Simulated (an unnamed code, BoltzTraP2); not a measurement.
# Carriers in NaYS2, part 4 of 4

Aim: where do the bands of NaYS2 have their extrema, how heavy are electrons and holes, and what Seebeck coefficient follows?

unnamed code; DFT LDA, scalar-relativistic, plane waves, PAW.

So far. Step 7 (Curvature at the band edges): The refined gap is 2.147 eV, 29 meV under the value on the ground-state mesh, which misses an extremum. Step 8 (Transport from the interpolated bands): The thermal density-of-states mass of electrons, 1.4 mₑ, agrees with 1.4 mₑ from the curvature and the valley count.

## (9) BoltzTraP2

A public code on the same bands checks the own sums.

This step: DFT LDA, scalar-relativistic, plane waves, PAW; rigid bands, constant relaxation time (BoltzTraP2 26.3.1).

Command:

```
$ btp2 -vv -n 2 interpolate -m 3 -e -0.11 -E 0.11 boltztrap.boltztrap
$ btp2 -vv -n 2 integrate interpolation.bt2 300:801:250
```

Numbers of over 12 decimals in the logs are rounded to 6 here.

Log:

```text
[... loader messages cut ...]
INFO    │ successfully loaded a VASP calculation
INFO    │ Fermi energy: 0.239593
INFO    │ Number of independent second-order linear response tensors: 2
INFO    │ Nvalence (before BANDANA) = 32.0
INFO    │ BANDANA output
INFO    │ 11 0.104065 0.140233 True
INFO    │ 12 0.115449 0.146518 True
INFO    │ 13 0.137473 0.193899 True
INFO    │ 14 0.149708 0.199944 True
INFO    │ 15 0.153569 0.199944 True
INFO    │ 16 0.279243 0.338952 True
INFO    │ 17 0.322067 0.388035 True
INFO    │ 18 0.333105 0.390920 True
INFO    │ 19 0.342842 0.421677 True
INFO    │ Nvalence (after BANDANA chops off low and high lying bands) = 10.0
INFO    │ there are 344 irreducible k points in the input
INFO    │ 1032 irreducible k points have been requested
INFO    │ 12 unique rotations
INFO    │ 12384 total k points in the sphere
INFO    │ 1112 irreducible k points have been generated
INFO    │ the interpolation took 0.214 s
INFO    │ about to save the results to <dir>
INFO    │ saving the results took 0.0477 s
INFO    │ successfully loaded a BT2 calculation
INFO    │ Fermi energy: 0.239593
INFO    │ sucessfully loaded interpolation.bt2
INFO    │ rebuilding the bands took 0.357 s
INFO    │ computing the DOS took 0.281 s
INFO    │ smoothing the DOS took 0.000534 s
INFO    │ Temperatures: [300. 550. 800.]
INFO    │ Fermi level from DFT: 0.239593
INFO    │ Refined Fermi level: 0.239450
INFO    │ Intrinsic chemical potential for each T: [0.23944958 0.23944958 0.23944958]
INFO    │ Chemical potentials: [0.12693586 0.1274106  0.12788535 0.12836009 0.12883483 0.12930957
INFO    │  ...
INFO    │ computing the FD moments took 0.152 s
INFO    │ trace output file: interpolation.trace
INFO    │ conductivity/seebeck output file: interpolation.condtens
INFO    │ Hall coefficient output file: interpolation.halltens
INFO    │ JSON output file: interpolation.btj
```

Wall time 4 s (2 threads of Arm Neoverse V2, shared host); peak memory 0.58 GiB; 4.5 s of CPU time.

Resolved: 1.6 or more steps of the interpolation mesh to the thermal or Fermi wavevector, and some 400 points in the thermal shell; interpolated between the rows of .condtens and .halltens to the stated doping; y agrees with x. Transport, by row:

```csv
T (K),"doping (cm^-3, + holes)",mu - E_VBM (eV),S x (uV/K),S z (uV/K),sigma/tau x (1/(Ω m s)),sigma/tau z (1/(Ω m s)),kappa_e/tau x (W/(m K s)),kappa_e/tau z (W/(m K s)),"R_H xyz, B along z (cm³/C)",resolved by the mesh
300,-1.00e21,2.38,-47.9,-40,4.90e19,3.15e19,3.60e14,2.16e14,-0.00472,yes
300,-3.00e20,2.251,-92.1,-87.8,1.61e19,1.10e19,1.04e14,6.88e13,-0.0158,no
300,-1.00e20,2.188,-166,-160.8,5.42e18,3.82e18,3.21e13,2.19e13,-0.0479,no
300,-3.00e19,2.144,-257.5,-254.4,1.64e18,1.17e18,9.38e12,6.34e12,-0.158,no
300,-1.00e19,2.111,-349.1,-346.1,5.50e17,3.91e17,3.05e12,2.08e12,-0.469,no
300,-1.00e18,2.05,-546.4,-543.3,5.50e16,3.92e16,3.00e11,2.06e11,-4.68,no
300,1.00e18,0.1102,591.8,679.6,3.45e16,1.07e16,2.00e11,7.39e10,11.1,yes
300,1.00e19,0.0498,394.7,482.2,3.44e17,1.09e17,2.00e12,7.37e11,1.12,yes
300,3.00e19,0.0194,302.9,389.2,1.02e18,3.36e17,6.02e12,2.19e12,0.376,yes
300,1.00e20,-0.0177,209.6,288.9,3.22e18,1.22e18,2.00e13,7.13e12,0.116,yes
300,3.00e20,-0.059,142.9,195,8.30e18,4.20e18,5.66e13,2.15e13,0.0406,yes
300,1.00e21,-0.1245,94.1,90.2,2.33e19,1.51e19,1.54e14,8.59e13,0.0117,yes
550,-1.00e21,2.371,-82.5,-70.3,4.90e19,3.01e19,6.06e14,3.39e14,-0.00463,yes
550,-3.00e20,2.234,-150.7,-142.4,1.57e19,1.04e19,1.73e14,1.07e14,-0.0157,yes
550,-1.00e20,2.155,-233.8,-226.1,5.32e18,3.61e18,5.52e13,3.47e13,-0.0473,yes
550,-3.00e19,2.089,-333.1,-325.7,1.60e18,1.10e18,1.62e13,1.03e13,-0.158,yes
550,-1.00e19,2.034,-426.4,-419.2,5.36e17,3.68e17,5.38e12,3.41e12,-0.473,yes
550,-1.00e18,1.923,-624.2,-617.1,5.36e16,3.69e16,5.34e11,3.39e11,-4.72,yes
550,1.00e18,0.2599,699.9,737.4,2.72e16,1.33e16,2.96e11,1.14e11,11.9,yes
550,1.00e19,0.1504,502.2,539,2.72e17,1.33e17,2.96e12,1.14e12,1.19,yes
550,3.00e19,0.0973,408.9,444.2,8.10e17,4.02e17,8.85e12,3.43e12,0.396,yes
550,1.00e20,0.037,309.6,340.1,2.64e18,1.36e18,2.91e13,1.16e13,0.119,yes
550,3.00e20,-0.0238,225.9,244.8,7.55e18,4.18e18,8.40e13,3.58e13,0.0395,yes
550,1.00e21,-0.1084,146.2,143.1,2.32e19,1.40e19,2.58e14,1.30e14,0.0114,yes
800,-1.00e21,2.356,-115.8,-95.2,4.81e19,2.83e19,8.37e14,4.03e14,-0.00459,yes
800,-3.00e20,2.206,-194.7,-180,1.52e19,9.71e18,2.42e14,1.29e14,-0.0156,yes
800,-1.00e20,2.109,-281.5,-268.2,5.16e18,3.36e18,7.85e13,4.30e13,-0.047,yes
800,-3.00e19,2.018,-382.5,-369.6,1.56e18,1.02e18,2.33e13,1.29e13,-0.157,yes
800,-1.00e19,1.94,-476.3,-463.6,5.19e17,3.42e17,7.73e12,4.28e12,-0.47,yes
800,-1.00e18,1.78,-674.3,-661.7,5.20e16,3.43e16,7.69e11,4.28e11,-4.7,yes
800,1.00e18,0.4274,759.6,768.9,2.46e16,1.32e16,3.58e11,1.43e11,11.6,yes
800,1.00e19,0.2684,561.6,570.6,2.45e17,1.32e17,3.60e12,1.44e12,1.16,yes
800,3.00e19,0.1919,467.5,475.9,7.34e17,3.98e17,1.08e13,4.32e12,0.386,yes
800,1.00e20,0.1064,365.7,372,2.43e18,1.33e18,3.56e13,1.45e13,0.116,yes
800,3.00e20,0.0237,275.9,277.3,7.13e18,3.99e18,1.05e14,4.41e13,0.0382,yes
800,1.00e21,-0.0828,184.2,174.9,2.28e19,1.30e19,3.37e14,1.51e14,0.0111,yes
```

Where its mesh resolves the carriers it lies within 5 µV/K of the own sums, in the mean over directions.

## (10) Summary of results

```json
{
  "gap": "2.147 eV, indirect",
  "valence-band maximum": "Γ",
  "conduction-band minimum": "F",
  "electron masses (mₑ)": "0.335, 0.481, 2",
  "electron valleys": "3",
  "hole masses along [100], from the top branch down (mₑ)": "0.91, 0.235",
  "hole masses along [001], from the top branch down (mₑ)": "3.39, 3.39",
  "Seebeck coefficient at 300 K, n-type 1e19 cm⁻³ (x, y, z)": "-351, -351, -345 µV/K",
  "Seebeck coefficient at 300 K, p-type 1e19 cm⁻³ (x, y, z)": "389, 389, 481 µV/K"
}
```

**Reading.** NaYS2 has an indirect gap of 2.15 eV at this level, from Γ to F, with conductivity masses of 0.54 mₑ (from the curvature) for electrons and 1.0 mₑ (thermal average) for holes. The conduction valley is strongly anisotropic: its heaviest mass is 6.0 times its lightest. The valence top is 2-fold degenerate, so holes have several branches whose masses depend on direction. At 1e20 cm⁻³ and 300 K the power factor over τ is about equal for electrons and holes. BoltzTraP2 and the finer own interpolation differ by 2 µV/K in the median over 7 shared points, 4 at most. Between 1e17 and 1e18 cm⁻³ the Seebeck coefficient of holes falls by 198 µV/K, the (k/e) ln 10 = 198 µV/K a decade of a non-degenerate gas. Semilocal functionals usually give gaps that are too small, and light masses that are too light along with them. Spin–orbit coupling is left out, which can shift and split bands of the heavier elements. The cell is held at the given size, where this functional leaves a pressure of -2.7 GPa; gaps, masses and elastic constants belong to that cell.

[Launcher and loader lines and one remark on files are left out of these logs.]

[Logs are printed without paths, hosts, clocks, repeated set-up lines and the standing remarks that a program may print on its own settings, such as how far it seeks lower states.]

[Hosts, paths, dates, database ids (printed as entryN), source tags and the programs' standing remarks are cut or masked in the printed files.]
